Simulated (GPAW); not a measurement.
## Polarisability and absorbance of two-dimensional TePtSe (model structure)

Aim: how much light one layer of TePtSe (model structure) absorbs, and at which energies. The cell was made here by substitution or stacking, whether or not such a phase is known. The cell given below was relaxed beforehand with the unnamed code.

Calculated with GPAW 26.7.0; DFT, LDA, plane-wave PAW (GPAW data sets), scalar-relativistic, RPA, optical limit.

### Step 1. The starting structure

The cell holds 3 atoms: 1 Pt, 1 Te and 1 Se. Its edges and angles: a = 3.811 Å, b = 3.811 Å, c = 18.601 Å, α = 90.0°, β = 90.0°, γ = 120.0°. The Te of the upper face replaced by Se in a single layer of Te2Pt. Vacuum lies along c.

Coordinates:

```cif
data_structure
_symmetry_space_group_name_H-M 'P 1'
_symmetry_Int_Tables_number 1
_cell_length_a 3.8113
_cell_length_b 3.8113
_cell_length_c 18.6005
_cell_angle_alpha 90.000
_cell_angle_beta 90.000
_cell_angle_gamma 120.000
_cell_volume 234.00
loop_
_atom_site_label
_atom_site_type_symbol
_atom_site_fract_x
_atom_site_fract_y
_atom_site_fract_z
_atom_site_occupancy
Pt1 Pt 0.33333 0.66667 0.50343 1
Te2 Te 0.66667 0.33333 0.42843 1
Se3 Se 0.00000 0.00000 0.57157 1
```

### Step 2. Bands for the response

The response needs many more empty bands than the density does.

This step: DFT, LDA, plane-wave PAW (GPAW data sets), scalar-relativistic, bands at fixed density (GPAW 26.7.0).

Contents of nscf.py:

```python
from ase.dft.bandgap import bandgap
from gpaw import GPAW, FermiDirac

calc = GPAW('gs.gpw').fixed_density(kpts={'size': (18, 18, 1), 'gamma': True}, nbands=39, convergence={'bands': 33},
                                    occupations=FermiDirac(0.001), txt='nscf.txt')
print('gap (eV)', bandgap(calc, output=None)[0])
print('direct gap (eV)', bandgap(calc, direct=True, output=None)[0])
calc.write('full.gpw', mode='all')
```

Started as:

```
$ OMP_NUM_THREADS=1 python nscf.py
```

Numbers of over 12 decimals in the logs are rounded to 6 here.

Output:

```text
Diagonalizing LCAO Hamiltonian
Converting LCAO to pw mode
convergence criteria:
- Maximum integral of absolute [eigenst]ate change: 4e-08 eV^2 / valence electron
maximum number of iterations: 150

SCF iterations
|iter     |      energy | eigst |  dens |
|iter:   1||             | +2.98 |       |
|iter:   2||             | +1.40 |       |
|iter:   3||             | +0.33 |       |
|iter:   4||             | -0.58 |       |
|iter:   5||             | -1.47 |       |
|iter:   6||             | -2.18 |       |
|iter:   7||             | -2.89 |       |
|iter:   8||             | -3.48 |       |
|iter:   9||             | -4.07 |       |
|iter:  10||             | -4.76 |       |
|iter:  11||             | -5.43 |       |
|iter:  12||             | -6.07 |       |
|iter:  13||             | -6.74 |       |
|iter:  14||             | -7.29 |       |
|iter:  15||             | -7.72c|       |
SCF steps: 15
  __  _  _
 | _ |_)|_||  |
 |__||  | ||/\| - 26.7.0

Versions:
  Python: 3.12.14
  ASE:    3.29.0
  Numpy:  2.5.5
  Scipy:  1.18.1
  Libxc:  7.0.0

Input parameters:
  mode=PW(ecut=450.000000),
  convergence={'bands': 33},
  gpts=array([20, 20, 96]),
  kpts=MonkhorstPack(size=(18, 18, 1), gamma=True),
  maxiter=150,
  nbands=39,
  occupations=Occupations(name='fermi-dirac', width=0.001, fixmagmom=False),
  parallel={},
  xc=XC(name='LDA')

--- standard output ---
gap (eV) 0.971850
direct gap (eV) 1.218613
```

Elapsed: 2.1 min, on 1 thread of Arm Neoverse V2, shared host; peak memory 0.36 GiB.

Read-outs, printed or worked out from the files:

```
gap on the k-mesh      : 0.9718 eV
direct gap on the mesh : 1.219 eV
```

### Step 3. Dielectric function, RPA

Local fields let the induced charge screen the field inside the cell, which as a rule lowers ε, most along directions where the density is uneven.

This step: DFT, LDA, plane-wave PAW (GPAW data sets), scalar-relativistic, RPA, optical limit (GPAW 26.7.0).

Contents of df.py:

```python
from gpaw.response.df import DielectricFunction

df = DielectricFunction('full.gpw', frequencies={'type': 'nonlinear', 'domega0': 0.03, 'omega2': 8},
                        ecut=80,
                        eta=0.1,
                        nbands=33,
                        truncation='2D',
                        txt='df.txt')
for direction in ['x', 'z']:
    df.get_polarizability(xc='RPA', direction=direction, filename=f'df_{direction}.csv')
```

Started as:

```
$ OMP_NUM_THREADS=1 python df.py
```

Output:

```text
Using integrator: PointIntegrator
NonLinearFrequencyDescriptor(from 0.000 to 66.562 eV, 500 points)
Nonperiodic BCs:  [False False  True]
Using integrator: PointIntegrator
NonLinearFrequencyDescriptor(from 0.000 to 66.562 eV, 500 points)
Nonperiodic BCs:  [False False  True]

Calculating chi0 body with:
    Ground state adapter containing:
    Number of spins: 1
    Number of kpoints: 324
    Number of irreducible kpoints: 37
    Number of completely occupied states: 14
    Number of partially occupied states: 14

    Linear response parametrization:
    q_c: [0.0, 0.0, 0.0]
    Number of frequency points: 500
    Planewave cutoff: 80.0
    Number of bands: 33
    Number of planewaves: 381
    Broadening (eta): 0.1

Integrating chi0 body.

Symmetries of q_c:
    Direct symmetries (Uq -> q): 6
    Indirect symmetries (TUq -> q): 6
In total 12 allowed symmetries.

37 groups of equivalent kpoints. 88.580247% reduction.

Integral kind: spectral function

Calculating chi0 optical extensions with:
    Ground state adapter containing:
    Number of spins: 1
    Number of kpoints: 324
    Number of irreducible kpoints: 37
    Number of completely occupied states: 14
    Number of partially occupied states: 14

    Linear response parametrization:
    Number of frequency points: 500
    Planewave cutoff: 80.0
    Number of bands: 33
    Number of planewaves: 381
    Broadening (eta): 0.1
Integrating chi0 head and wings.

Symmetries of q_c:
    Direct symmetries (Uq -> q): 6
    Indirect symmetries (TUq -> q): 6
In total 12 allowed symmetries.

37 groups of equivalent kpoints. 88.580247% reduction.

Integral kind: spectral function wings
```

The job ended after 82 s (1 thread; peak memory 3.6 GiB).

Numbers from this step:

```
static polarisability along x : 8.723 Å
```

The absorbance of the free sheet, E ∥ x has structure finer than the step of the table below, so its rows give means over 0.25 eV, whole bins alone (the curve runs from 0 to 9.55 eV). Peaks (eV: height): 1.556: 13.1, 1.840: 11.8, 2.859: 10.8, 5.765: 15.5, 6.656: 15.2.

Sum at mesh points, not converged in k; values under the direct gap are tails of Lorentzian lines. The absorbance of the free sheet, E ∥ x by photon energy; means over each step:

```csv
photon energy (eV),"absorbance of the free sheet, E ∥ x (%)"
0.25,0.0220
0.50,0.0985
0.75,0.312
1.00,1.19
1.25,5.87
1.50,11.8
1.75,10.7
2.00,9.68
2.25,8.01
2.50,8.56
2.75,10.6
3.00,9.52
3.25,8.83
3.50,8.29
3.75,9.02
4.00,7.64
4.25,6.63
4.50,6.03
4.75,6.41
5.00,9.06
5.25,10.7
5.50,12.3
5.75,15.0
6.00,14.1
6.25,13.1
6.50,13.2
6.75,13.9
7.00,9.84
7.25,8.65
7.50,7.24
7.75,6.47
8.00,5.56
8.25,5.25
8.50,4.86
8.75,5.19
9.00,6.34
9.25,6.80
```

Sum at mesh points, not converged in k; values under the direct gap are tails of Lorentzian lines. Im polarisability per area against photon energy; read off at these points:

```csv
photon energy (eV),E ∥ x (Å),E ∥ z (Å)
0.000,0,0
0.250,0.124,3.2e-4
0.500,0.294,6.8e-4
0.750,0.618,0.00115
1.000,1.64,0.00198
1.250,7.52,0.00454
1.500,15.0,0.0110
1.750,10.5,0.0181
1.804,11.5,0.0230
2.000,8.18,0.0288
2.250,6.14,0.0545
2.500,5.86,0.0483
2.663,6.89,0.0435
2.750,6.83,0.0412
3.000,5.52,0.0256
3.250,4.92,0.0306
3.500,3.95,0.0330
3.750,4.24,0.0509
3.893,3.68,0.0648
4.000,3.23,0.0576
4.250,2.60,0.0448
4.500,2.21,0.0369
4.750,2.27,0.0480
5.000,3.30,0.0693
5.250,3.71,0.0803
5.500,3.95,0.0818
5.750,5.01,0.111
6.000,4.31,0.103
6.250,3.81,0.115
6.500,3.63,0.125
6.750,3.88,0.136
7.000,2.39,0.133
7.250,2.07,0.131
7.323,2.00,0.140
7.500,1.65,0.117
7.750,1.41,0.133
8.000,1.13,0.127
8.250,1.08,0.119
8.500,0.929,0.119
8.750,0.964,0.103
9.000,1.20,0.111
9.250,1.25,0.123
9.500,1.27,0.138
```

### Step 4. Results

```json
{
 "static polarisability along x": "8.72 Å"
}
```

In words: At this level (LDA, RPA) the TePtSe sheet has a static in-plane polarisability of 8.72 Å and absorbs 8.1 % of green light at normal incidence. On the mesh the gap is 0.97 eV and the least direct gap 1.22 eV, so on this mesh the band edges lie at different points. Excitons and phonon-assisted transitions are missing; LDA gaps are as a rule too small, which pulls the onset down and the polarisability up. Spin-orbit coupling is left out although heavy atoms are present. The curves end at 10 eV, about where the summed bands run out. GPAW gives the polarisability directly, with the Coulomb interaction cut off across the sheet. In this version of GPAW the matrix elements of the optical limit are incomplete, which can lower ε − 1 by up to a tenth where first-row anions or d states rule, and shift it by more in d metals. The sum runs over mesh points 0.11 Å⁻¹ apart with no interpolation, so peaks are partly noise of the mesh; over so small a direct gap single mesh points weigh heavily, so ε∞, n and their changes from run to run can be far off. Besides steps told in other documents, this task had 1 run with a known fault of program or setting; those not told in a step above aren't shown.

[Machine, clock and banner lines and Python warnings are left out of the logs.]

[Logs are printed without paths, hosts, clocks, repeated set-up lines and the standing remarks that a program may print on its own settings, such as how far it seeks lower states.]

[Hosts, paths, dates, database ids (printed as entryN), source tags and the programs' standing remarks are cut or masked in the printed files.]
